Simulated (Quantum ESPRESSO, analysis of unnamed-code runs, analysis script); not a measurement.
**Where Li_Zn puts its levels in ZnO (P6_3mc) (Quantum ESPRESSO)**

The cell holds 72 atoms: 35 Zn, 36 O and 1 Li. Its edges and angles: a = 9.709 Å, b = 9.709 Å, c = 10.443 Å, α = 90.0°, β = 90.0°, γ = 120.0°. It derives from ZnO (space group P6_3mc). Nearest the centre at fractional (0.444, 0.556, 0.500): Li38 at 0.01 Å, O43 at 1.97 Å, O11 at 1.97 Å, O40 at 1.98 Å, O35 at 1.99 Å, Zn37 at 3.16 Å, Zn41 at 3.16 Å, Zn9 at 3.17 Å.

* method: Quantum ESPRESSO plane-wave DFT, PBEsol, GBRV 1.5 PBEsol potentials; relaxation of all atoms of a defect supercell (and 2 further levels or steps)
* program: Quantum ESPRESSO 7.5 and analysis script
* settings of one run: k points one point (1/4, 1/4, 1/4), cutoff 544.228 eV, 464 bands, valence O: 6.0, Zn: 20.0, Li: 3.0 e, potential kinds O: us, Zn: us, Li: us, pp set GBRV 1.5 PBEsol, ecut scale 0.9, cell from relaxed with Quantum ESPRESSO at this level in an earlier run
* cost: 2 runs, 55 min in all on 4 MPI ranks of Arm Neoverse V2, shared host (the runs of this entry)
* notes: The program’s warnings: SCF correction compared to forces is large and the system is metallic, specify occupations. Of the steps between neighbouring charges, (0/−1) (-0.03 eV) lies outside the gap. Where such a step puts a carrier into a host band, it costs more at these k-points than at the band edge (no band-filling term is applied), and its value means little; where the carrier stays bound, the too small gap or a large relaxation puts the step outside. Limits: one k-point off the zone centre stands for the whole zone; the host was not tested for a distortion of lower energy; PBEsol makes the gap too small and tends to spread out bound carriers.
* gap of the host: 0.72 eV
* formation energy at charge minus 1, Fermi level at the valence top, the exchanged atoms from their elements: 0.53 eV

With Quantum ESPRESSO, Li_Zn has no stable level inside the gap between charges −1 and 0, with (0/−1) at -0.03 (just under the valence top) eV from the valence top, in a gap of 0.72 eV (charges −1 to 0 were run). The largest correction, 0.387 eV at charge −1, is 0.193 eV from the point charge and 0.194 eV from the shift.

[Hosts, paths, dates, database ids (printed as entryN), source tags and the programs' standing remarks are cut or masked in the printed files.]
